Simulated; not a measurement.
**The complex V_Li-H2 in LiF (Fm-3m) at charge +2**

Wanted: the geometry of V_Li-H2 at charge +2 in LiF (Fm-3m), and the states that it brings. We take a cell of 54 host atoms with 1 Li taken out and 2 H put in.

Method: plane-wave PAW DFT, PBEsol and HSE06; relaxation and single points of a defect supercell at fixed charge in a uniform background.

Report form: the programs' logs are mostly left out.

In doubt: the hybrid run may have settled on a false gap or state (step 3), so the values of those runs are not to be relied on.

**1. Set-up**

The cell holds 55 atoms: 26 Li, 27 F and 2 H. Cell: a = 8.499 Å, b = 8.499 Å, c = 8.499 Å, α = 60.0°, β = 60.0°, γ = 60.0°. It derives from LiF (space group Fm-3m). Nearest the centre at fractional (0.667, 0.667, 0.333): H54 at 1.02 Å, H55 at 1.02 Å, F50 at 2.00 Å, F32 at 2.00 Å, F34 at 2.00 Å, F46 at 2.00 Å, F44 at 2.00 Å, F28 at 2.00 Å. The cell carries charge +2.

As a file:

```xyz
55
Lattice="0.0000 6.0099 6.0099 6.0099 0.0000 6.0099 6.0099 6.0099 0.0000" Properties=species:S:1:pos:R:3 pbc="T T T"
Li    0.0000    0.0000    0.0000
F     2.0033    2.0033    2.0033
Li    2.0033    2.0033    0.0000
F     4.0066    4.0066    2.0033
Li    4.0066    4.0066    0.0000
F     6.0099    6.0099    2.0033
Li    2.0033    0.0000    2.0033
F     4.0066    2.0033    4.0066
Li    4.0066    2.0033    2.0033
F     6.0099    4.0066    4.0066
Li    6.0099    4.0066    2.0033
F     8.0132    6.0099    4.0066
Li    4.0066    0.0000    4.0066
F     6.0099    2.0033    6.0099
Li    6.0099    2.0033    4.0066
F     8.0132    4.0066    6.0099
Li    8.0132    4.0066    4.0066
F    10.0165    6.0099    6.0099
Li    0.0000    2.0033    2.0033
F     2.0033    4.0066    4.0066
Li    2.0033    4.0066    2.0033
F     4.0066    6.0099    4.0066
Li    4.0066    6.0099    2.0033
F     6.0099    8.0132    4.0066
Li    2.0033    2.0033    4.0066
F     4.0066    4.0066    6.0099
Li    4.0066    4.0066    4.0066
F     6.0099    6.0099    6.0099
Li    6.0099    6.0099    4.0066
F     8.0132    8.0132    6.0099
Li    4.0066    2.0033    6.0099
F     6.0099    4.0066    8.0132
Li    6.0099    4.0066    6.0099
F     8.0132    6.0099    8.0132
Li    8.0132    6.0099    6.0099
F    10.0165    8.0132    8.0132
Li    0.0000    4.0066    4.0066
F     2.0033    6.0099    6.0099
Li    2.0033    6.0099    4.0066
F     4.0066    8.0132    6.0099
Li    4.0066    8.0132    4.0066
F     6.0099   10.0165    6.0099
Li    2.0033    4.0066    6.0099
F     4.0066    6.0099    8.0132
Li    4.0066    6.0099    6.0099
F     6.0099    8.0132    8.0132
Li    6.0099    8.0132    6.0099
F     8.0132   10.0165    8.0132
Li    4.0066    4.0066    8.0132
F     6.0099    6.0099   10.0165
F     8.0132    8.0132   10.0165
Li    8.0132    8.0132    8.0132
F    10.0165   10.0165   10.0165
H     6.0099    6.0099    6.9911
H     6.0099    4.9878    8.0132
```

Known beforehand: the electronic dielectric constant, 2.09, and the static one, 9.46, from a response run on this crystal (DFPT, PBEsol) at that run's own cell.

The cell's shortest repeat is 8.5 Å.

Spin is on, and the cell's moment is fixed at 1 μB.

**2. Relaxing the atoms, PBEsol**

Each atom starts 0.05 Å or so off its site in a random direction: a symmetric start keeps its symmetry, and would miss off-centre moves and Jahn–Teller distortions. Forces are taken at one point at (¼, ¼, ¼). The cell holds 2 electrons fewer than the neutral one, with a uniform background that keeps it neutral on the whole. The electron count is odd, so at least one spin is unpaired; this run locks the moment at 1 μB.

Contents of qp2_M1.relax/input.yaml:

```yaml
crystal:
  lattice:
    - [0.0, 2.00329385, 2.00329385]
    - [2.00329385, 0.0, 2.00329385]
    - [2.00329385, 2.00329385, 0.0]
  atoms:
    - { symbol: Li, position: [0.0, 0.0, 0.0] }
    - { symbol: F, position: [0.5, 0.5, 0.5] }
  supercell: [3, 3, 3]
  defects:
    - { vacancy: 50 }
    - { interstitial: { symbol: H, position: [0.581631, 0.581631, 0.418369] } }
    - { interstitial: { symbol: H, position: [0.581631, 0.751703, 0.248297] } }
total_charge: 2
basis:
  ecutwfc: 420
  xc_grid: 2
hamiltonian:
  xc: pbesol
  pseudopotentials: { kind: paw, paw: { folder: soft_1 }, xc_functional: pbe }
kpoints:
  mp_grid: { grid: [1, 1, 1], shift: [0.25, 0.25, 0.25] }
magnetization:
  spin_polarized: true
  initial_magnetization: 1
  spin_locking: { lock_magnetization: hard }
scf:
  occupations: { method: fixed }
  max_iter: 80
output:
  forces: true
  charged_corrections:
    epsilon: 2.09
    static_epsilon: 9.46
    defect_position: [0.666667, 0.666667, 0.333333]
relax:
  f_tol: 0.02
  max_steps: 60
  random_displacement: { amplitude: 0.05, seed: 6520 }
checkpoint:
  write: "../qp2_M1.relax.run"
  compress: false
  write_wavefunctions: true
  write_every: 100000
```

The run is started by

```console
$ dft run input.yaml --threads 4 --pin off --max-ram 14131MiB --backend cpu --events-out ev --progress --plain --runs-dir out
```

It took 93 s on 4 threads of Arm Neoverse V1, shared host; peak memory 1.2 GiB.

Relaxation path:

| step | energy less that of the first step (eV) | largest force component (eV/Å) |
| --- | --- | --- |
| 1 | 0.0000 | 2.1885 |
| 2 | -1.1748 | 1.7184 |
| 3 | -2.0335 | 0.8901 |
| 4 | -2.4037 | 0.7096 |
| 5 | -2.5894 | 0.1841 |
| 6 | -2.6528 | 0.0644 |
| 7 | -2.6546 | 0.0058 |

The atoms that moved most (Å, from the sites as typed, ahead of the random displacement, the mean shift of all atoms taken out):

| atom | dx | dy | dz | length |
| --- | --- | --- | --- | --- |
| H55 | 0.001 | 0.197 | 0.787 | 0.812 |
| H54 | 0.001 | 0.786 | 0.199 | 0.811 |
| F46 | 0.002 | -0.264 | -0.155 | 0.306 |
| F50 | 0.001 | -0.157 | -0.263 | 0.306 |
| F28 | 0.000 | 0.118 | 0.227 | 0.256 |
| F32 | -0.001 | 0.225 | 0.119 | 0.255 |
| Li37 | 0.000 | -0.160 | 0.123 | 0.202 |
| Li47 | 0.000 | 0.122 | -0.158 | 0.200 |

The largest force component ends at 0.0058 eV/Å, within the tolerance of 0.02 eV/Å. The energy fell by 2.65 eV, counted from the randomly displaced start.

Neighbours of the ideal centre at the end:

| atom | distance (Å) |
| --- | --- |
| H54 | 1.134 |
| H55 | 1.144 |
| F46 | 1.744 |
| F50 | 1.752 |
| F28 | 1.776 |
| F32 | 1.784 |
| F44 | 2.189 |
| F34 | 2.195 |

Neighbours of the added atoms: H54: F28 1.16, F46 1.16, Li47 1.89 Å; H55: F50 1.16, F32 1.16, Li37 1.89 Å.

Among the atoms that came to bonding distance: F46–H54 1.16 Å (from 2.25); F50–H55 1.16 Å (from 2.25).

**3. Geometry, HSE06**

A change of functional changes the forces, most of all where a carrier localises, so the structure is relaxed again under HSE06.

The sampling is now the zone centre alone.

Contents of qp2_M1.hrelax/input.yaml:

```yaml
crystal:
  checkpoint: "../qp2_M1.relax.run"
  host: checkpoint
total_charge: 2
basis:
  ecutwfc: 420
  xc_grid: 2
hamiltonian:
  xc: hse06
  pseudopotentials: { kind: paw, paw: { folder: soft_1 } }
kpoints:
  mp_grid: { grid: [1, 1, 1] }
magnetization:
  spin_polarized: true
  initial_magnetization: 1
  spin_locking: { lock_magnetization: hard }
scf:
  occupations: { method: fixed }
  max_iter: 80
output:
  forces: true
  charged_corrections:
    epsilon: 2.09
    static_epsilon: 9.46
    defect_position: [0.666667, 0.666667, 0.333333]
relax:
  f_tol: 0.03
  max_steps: 40
  escape_saddle: false
checkpoint:
  read: "../qp2_M1.relax.run"
  write: "../qp2_M1.hrelax.run"
  compress: false
  write_wavefunctions: true
  write_every: 100000
```

It took 11 min on 4 threads; peak memory 1.3 GiB; 44 min of CPU time.

The steps of the relaxation:

| step | energy less that of the first step (eV) | largest force component (eV/Å) |
| --- | --- | --- |
| 1 | 0.0000 | 0.2750 |
| 2 | -0.0140 | 0.1357 |
| 3 | -0.0408 | 0.1469 |
| 4 | -0.0559 | 0.1697 |
| 5 | -0.0808 | 0.1828 |
| 6 | -0.1615 | 0.4035 |
| 7 | -0.3144 | 0.3410 |
| 8 | -0.3469 | 0.1912 |
| 9 | -0.3756 | 0.0578 |
| 10 | -0.3795 | 0.0251 |

The atoms that moved most (Å):

| atom | dx | dy | dz | length |
| --- | --- | --- | --- | --- |
| F10 | -0.001 | -0.295 | 0.295 | 0.417 |
| F14 | -0.001 | 0.294 | -0.293 | 0.415 |
| Li33 | -0.005 | 0.210 | 0.211 | 0.298 |
| Li15 | 0.003 | -0.211 | -0.210 | 0.297 |
| Li1 | 0.000 | -0.117 | -0.006 | 0.118 |
| Li19 | 0.000 | 0.006 | 0.117 | 0.117 |
| Li11 | 0.000 | -0.009 | -0.116 | 0.117 |
| Li29 | 0.000 | 0.116 | 0.009 | 0.116 |

The largest force component ends at 0.0251 eV/Å, within the tolerance of 0.03 eV/Å. The energy fell by 0.38 eV.

Neighbours of the ideal centre at the end:

| atom | distance (Å) |
| --- | --- |
| H54 | 1.150 |
| H55 | 1.158 |
| F46 | 1.737 |
| F50 | 1.743 |
| F28 | 1.769 |
| F32 | 1.775 |
| F44 | 2.221 |
| F34 | 2.226 |

Neighbours of the added atoms: H54: F28 1.15, F46 1.15, Li47 1.88 Å; H55: F32 1.15, F50 1.15, Li37 1.88 Å.

**4. Single point**

This run also reports how far each state near the gap is spread, and the spin density at the nuclei.

Contents of qp2_M1.hyb/input.yaml:

```yaml
crystal:
  checkpoint: "../qp2_M1.hrelax.run"
  host: checkpoint
total_charge: 2
basis:
  ecutwfc: 420
  xc_grid: 2
hamiltonian:
  xc: hse06
  pseudopotentials: { kind: paw, paw: { folder: soft_1 } }
kpoints:
  mp_grid: { grid: [1, 1, 1] }
magnetization:
  spin_polarized: true
  initial_magnetization: 1
  spin_locking: { lock_magnetization: hard }
scf:
  occupations: { method: fixed }
  max_iter: 80
output:
  forces: true
  charged_corrections:
    epsilon: 2.09
    static_epsilon: 9.46
    defect_position: [0.666667, 0.666667, 0.333333]
  eigenvalues: true
  eigenstates: { localisation: true }
  populations: true
  efg: {}
  write_density: true
  write_potential: true
  volumetric_format: npy
checkpoint:
  read: "../qp2_M1.hrelax.run"
  write: "../qp2_M1.hyb.run"
  compress: false
  write_wavefunctions: false
  write_every: 100000
```

Wall time 59 s (4 threads); peak memory 1.2 GiB; 3.6 min of CPU time.

From eigenstates.tsv, first k-point; energies on the run's zero. The participation number counts the atoms that a state is spread over, of 55; bands count from 0.

| spin | band | energy (eV) | occupation | participation | largest share on | share |
| --- | --- | --- | --- | --- | --- | --- |
| down | 127 | -0.634 | 1.00 | 6.2 | F44 | 0.28 |
| down | 128 | -0.616 | 1.00 | 20.7 | F34 | 0.08 |
| down | 129 | -0.614 | 1.00 | 14.5 | F8 | 0.09 |
| down | 130 | -0.581 | 1.00 | 18.6 | F34 | 0.11 |
| down | 131 | -0.554 | 1.00 | 13.4 | F44 | 0.14 |
| down | 132 | -0.524 | 1.00 | 10.6 | F44 | 0.18 |
| down | 133 | 2.010 | 0.00 | 2.4 | F10 | 0.46 |
| down | 134 | 10.454 | 0.00 | 45.5 | H54 | 0.04 |
| down | 135 | 11.606 | 0.00 | 31.4 | Li15 | 0.06 |
| down | 136 | 11.967 | 0.00 | 32.3 | F6 | 0.07 |
| down | 137 | 12.456 | 0.00 | 42.6 | F46 | 0.04 |
| up | 128 | -0.637 | 1.00 | 6.1 | F44 | 0.28 |
| up | 129 | -0.619 | 1.00 | 15.4 | F26 | 0.08 |
| up | 130 | -0.602 | 1.00 | 21.0 | F34 | 0.08 |
| up | 131 | -0.584 | 1.00 | 18.3 | F34 | 0.11 |
| up | 132 | -0.557 | 1.00 | 13.3 | F44 | 0.14 |
| up | 133 | -0.524 | 1.00 | 10.5 | F44 | 0.18 |
| up | 134 | 10.415 | 0.00 | 44.8 | F10 | 0.04 |
| up | 135 | 11.479 | 0.00 | 30.9 | F14 | 0.06 |
| up | 136 | 11.915 | 0.00 | 32.4 | F6 | 0.06 |
| up | 137 | 12.447 | 0.00 | 42.6 | F46 | 0.04 |
| up | 138 | 12.480 | 0.00 | 37.7 | F42 | 0.05 |

Under HSE06 at the zone centre alone, the highest filled state is spin down, spread over 11 of 55 atoms, and the lowest empty one, 2.53 eV above it, is spin down, spread over 2 of 55 atoms.

Valence electrons by atom (Löwdin), nearest atoms first, with the excess over far atoms of the same element, which can also hold differences between inequivalent host sites (the log counts sites from 0):

| atom | distance from the centre (Å) | electrons | excess |
| --- | --- | --- | --- |
| H54 | 1.15 | 0.552 | - |
| H55 | 1.16 | 0.552 | - |
| F46 | 1.74 | 7.566 | -0.112 |
| F50 | 1.74 | 7.566 | -0.112 |
| F28 | 1.77 | 7.566 | -0.112 |
| F32 | 1.77 | 7.566 | -0.112 |
| F44 | 2.22 | 7.747 | 0.069 |
| F34 | 2.23 | 7.747 | 0.069 |

The largest moments in the atoms' spheres: F14 0.47, F10 0.47, F6 0.01, F36 0.00, F22 0.00, F18 0.00 μB.

Contact couplings A = (2/3) μ0 ge μB gN μN ρs / (2S h), for each element's most abundant magnetic isotope:

| atom | isotope | distance from the centre (Å) | contact spin density (e/Å³) | A (MHz) |
| --- | --- | --- | --- | --- |
| F10 | 19F | 4.34 | 0.833 | 519.6 |
| F14 | 19F | 4.34 | 0.833 | 519.5 |
| F8 | 19F | 3.39 | -0.0121 | -7.5 |
| F26 | 19F | 3.43 | -0.0120 | -7.5 |
| F16 | 19F | 3.43 | -0.0120 | -7.5 |
| F51 | 19F | 3.39 | -0.0119 | -7.4 |
| F6 | 19F | 5.99 | 0.00730 | 4.6 |
| Li33 | 7Li | 2.52 | -0.0141 | -3.6 |
| Li15 | 7Li | 2.47 | -0.0141 | -3.6 |
| F36 | 19F | 4.39 | 0.00370 | 2.3 |

Spin density in the bc plane at fractional x = 0.667, through the centre, with atoms of Li and H within 0.45 Å of it.

Ten even steps from '0' (-4.70 × 1e-4 e/Å³) to '9' (4.32 × 1e-4 e/Å³), each cell a mean:
```
555555555555555555555555
555555555555555555555555
555555555555555555555555
555555555555555445555555
555555555555555555555555
555555555555555445555555
555555555555555555555555
555555555555555555555555
555555555555555555544545
555555555555555555554444
555555555555555555554445
555555555554565555554444
555555555555286555555554
555555555555407555555555
555555555555554555555555
554545555555555555555555
554445555555555555555555
555555555555555554765555
555555555455555554095555
555555555445555555516555
555555555444555555554555
555555555444455555555555
555555555544445555555555
555555555555555555555555
```
Columns run along b (8.5 Å), rows up along c (8.5 Å). Atoms in or near the plane, at fractional coordinates: Li at (0.02, 0.98), Li at (0.01, 0.35), Li at (0.00, 0.66), Li at (0.34, 0.00), Li at (0.33, 0.32), Li at (0.31, 0.69), Li at (0.65, 0.99), Li at (0.68, 0.67), H at (0.53, 0.47), H at (0.80, 0.20).

Valence density in the bc plane at fractional x = 0.667, through the centre, with atoms of Li and H within 0.45 Å of it. It is the smooth field of the valence electrons, not physical close to the nuclei.

Ten steps, logarithmic in the rise over the least value, from '0' (0.0 e/Å³) to '9' (7.0 e/Å³), each cell a mean:
```
995111169720002896101116
675111114410110354111112
132112110100111001011111
111111110111111000111111
011111110111111000111111
111112552111101210110012
621112797201103773000147
961011699401002897200059
972111267411111588311127
541111112112321134212212
000111111123443100012221
000111111234553200011221
001111101234553210011111
101110110123443100000023
730001465112222100000047
972000599501110000010038
872000389710000001122115
331111036510000002343311
000111101111110012455421
011111100111110012455431
011110000122110012344321
001110131112111211233211
421110477311115751122114
972010499710116995011127
```
Columns run along b (8.5 Å), rows up along c (8.5 Å). Atoms in or near the plane, at fractional coordinates: Li at (0.02, 0.98), Li at (0.01, 0.35), Li at (0.00, 0.66), Li at (0.34, 0.00), Li at (0.33, 0.32), Li at (0.31, 0.69), Li at (0.65, 0.99), Li at (0.68, 0.67), H at (0.53, 0.47), H at (0.80, 0.20).

Electrostatic potential energy in the bc plane at fractional x = 0.667, through the centre, with atoms of Li and H within 0.45 Å of it. With pseudopotentials it is smooth inside the atoms' cores, unlike the true potential.

Ten even steps from '_' (-29 eV) to '@' (8 eV), each cell a mean:
```
____==%%@@@@%%--__..**@@@@@@##::__--##@@@@@@%%==
--::==%%@@@@@@%%++++##@@@@@@@@##==++##@@@@@@@@##
%%**##%%@@@@@@@@%%%%%%@@@@@@@@@@%%%%%%@@@@@@@@@@
@@@@%%@@@@@@@@@@@@@@@@@@@@@@@@@@@@@@@@@@@@@@@@@@
@@@@@@@@@@%%%%%%@@@@@@@@@@@@@@@@@@@@@@@@@@@@@@@@
%%@@@@@@@@##====##@@@@@@@@@@##**##@@@@@@@@%%####
==##@@@@@@**::__::##@@@@@@%%**::--**@@@@@@%%==::
__==%%@@@@%%--____++%%@@@@@@**..__::##@@@@%%==__
__::##@@@@@@##--::==%%@@@@@@%%==....**@@@@@@##::
====##@@@@@@@@%%####%%%%@@@@@@%%**++##@@@@@@@@##
%%%%%%@@@@@@@@@@@@%%%%%%%%%%@@@@@@%%%%@@@@@@@@@@
@@@@@@@@@@@@@@@@@@@@%%**--++%%@@@@@@@@@@@@@@@@@@
@@@@@@@@@@@@@@@@@@@@@@**..__##@@@@@@@@@@@@@@@@@@
##@@@@@@@@@@%%##%%@@@@%%++::**@@@@@@@@@@@@%%##**
::**@@@@@@%%++--++%%@@@@@@%%%%@@@@@@@@@@@@%%++..
__--##@@@@%%==____==%%@@@@@@@@@@@@@@@@@@@@@@**..
..::**@@@@@@##::__::##@@@@@@@@@@@@@@@@@@@@@@%%==
**++##@@@@@@@@**====##@@@@@@@@@@@@%%**##%%@@@@%%
@@%%@@@@@@@@@@@@%%%%%%@@@@@@@@@@@@%%--..**%%@@@@
@@@@@@@@@@@@@@@@@@@@@@@@@@@@@@@@@@@@**__::%%@@@@
@@@@@@@@@@@@@@@@@@@@@@@@@@@@@@@@@@@@%%****%%%%@@
%%@@@@@@@@%%##**##@@@@@@@@%%####%%@@@@@@%%%%%%%%
++##@@@@@@%%++::--##@@@@@@%%==::==%%@@@@@@%%##++
__--##@@@@%%++____--%%@@@@%%==____++%%@@@@@@##::
```
Columns run along b (8.5 Å; values clipped at the 3rd and 97th percentile), rows up along c (8.5 Å). Atoms in or near the plane, at fractional coordinates: Li at (0.02, 0.98), Li at (0.01, 0.35), Li at (0.00, 0.66), Li at (0.34, 0.00), Li at (0.33, 0.32), Li at (0.31, 0.69), Li at (0.65, 0.99), Li at (0.68, 0.67), H at (0.53, 0.47), H at (0.80, 0.20).

**5. Single point**

The energy is taken again at one point at (¼, ¼, ¼), on the same structure.

The sampling is now one point at (¼, ¼, ¼).

Contents of qp2_M1.hybq/input.yaml:

```yaml
crystal:
  checkpoint: "../qp2_M1.hrelax.run"
  host: checkpoint
total_charge: 2
basis:
  ecutwfc: 420
  xc_grid: 2
hamiltonian:
  xc: hse06
  pseudopotentials: { kind: paw, paw: { folder: soft_1 } }
kpoints:
  mp_grid: { grid: [1, 1, 1], shift: [0.25, 0.25, 0.25] }
magnetization:
  spin_polarized: true
  initial_magnetization: 1
  spin_locking: { lock_magnetization: hard }
scf:
  occupations: { method: fixed }
  max_iter: 80
output:
  forces: true
  charged_corrections:
    epsilon: 2.09
    static_epsilon: 9.46
    defect_position: [0.666667, 0.666667, 0.333333]
  eigenvalues: true
checkpoint:
  read: "../qp2_M1.hrelax.run"
  write: "../qp2_M1.hybq.run"
  compress: false
  write_wavefunctions: false
  write_every: 100000
```

Elapsed: 3.9 min, on 4 threads; peak memory 1.9 GiB.

Under HSE06 at one point at (¼, ¼, ¼) the largest force component on this structure is 0.03 eV/Å. Filled and empty levels lie 2.58 eV apart.

The largest moments in the atoms' spheres: F14 0.47, F10 0.47, F6 0.01, F36 0.00, F22 0.00, F38 0.00 μB.

From the caveats of place-levels on the HSE06 run of this state at one point at (¼, ¼, ¼), each cut to its opening words:

- charge +2 (1 μB): how wide its charge is, is not read beside other atoms or cores, and a band state would take no correction
- charge +2 (1 μB): its alignment with the host at atomic sites is doubtful: the cell is too small to show whether the defect's potential has decayed: take a larger one
- charge +2 (1 μB): its moments differ from the host's by 1.1 Bohr magnetons in all (their sizes sum to 1.1), and by over 0.25 at 2 of the sites, 2 far from the defect: check that [...]
- charge +2 (1 μB): flagged: stability check not made

**6. Outcome**

| Item | Value |
| --- | --- |
| charge | +2 |
| total moment | 1.00 μB, locked in the input |
| energy gained in the first finished relaxation of this state as set up | 2.65 eV, from the start as set up |
| largest displacement from the places given at the start (HSE06) | 0.84 Å, counted against the far atoms |
| atoms nearest to the centre (HSE06) | H 1.15, H 1.16, F 1.74, F 1.74, F 1.77, F 1.77 Å |
| correction by place-levels, image charge and alignment (HSE06) | 0.41 eV |
| highest filled state at the first k-point | spin down, spread over 11 of 55 atoms |
| lowest empty state at the first k-point | 2.53 eV above it, spin down, spread over 2 of 55 atoms |
| largest moment in an atom's sphere | 0.47 μB on F14, 4.3 Å from the centre; 1 other comes within a tenth of that |
| largest contact hyperfine coupling | 520 MHz (19F, F10) |
| largest moment in an atom's sphere | 0.47 μB on F14, 4.3 Å from the centre; 1 other comes within a tenth of that |

At charge +2 the cell relaxes by 2.65 eV from its start (a figure that depends in part on that start) in its first finished relaxation; after the last one (HSE06) atoms stand up to 0.84 Å from the places given at the start; at the first k-point the highest filled state is spread over 11 of 55 atoms and the lowest empty one lies 2.53 eV above it. place-levels (HSE06) holds charge +2 at 1 μB, and puts (+2/+1) at 0.36 eV above the valence top, with a gap of 11.55 eV. The energy fell by 2.655 eV from the randomly displaced start; against the sites as typed, H55 ends farthest off, by 0.81 Å, once the mean shift is taken out. Under HSE06, from the first step to the last the energy fell by 0.380 eV, and the largest move was 0.42 Å (F10 and 1 other atom alike). What this leaves open: one k-point off the zone centre stands for the whole zone; the images are only 8.5 Å apart.

[Logs are printed without paths, hosts, clocks, repeated set-up lines and the standing remarks that a program may print on its own settings, such as how far it seeks lower states.]

[Hosts, paths, dates, database ids (printed as entryN), source tags and the programs' standing remarks are cut or masked in the printed files.]

[A defect's name tells the site on which it was built; relaxed atoms can leave that site.]

[For some hosts the program warned that the k-mesh of the response run may be too coarse for force constants and the static dielectric constant; such warnings are not shown here.]
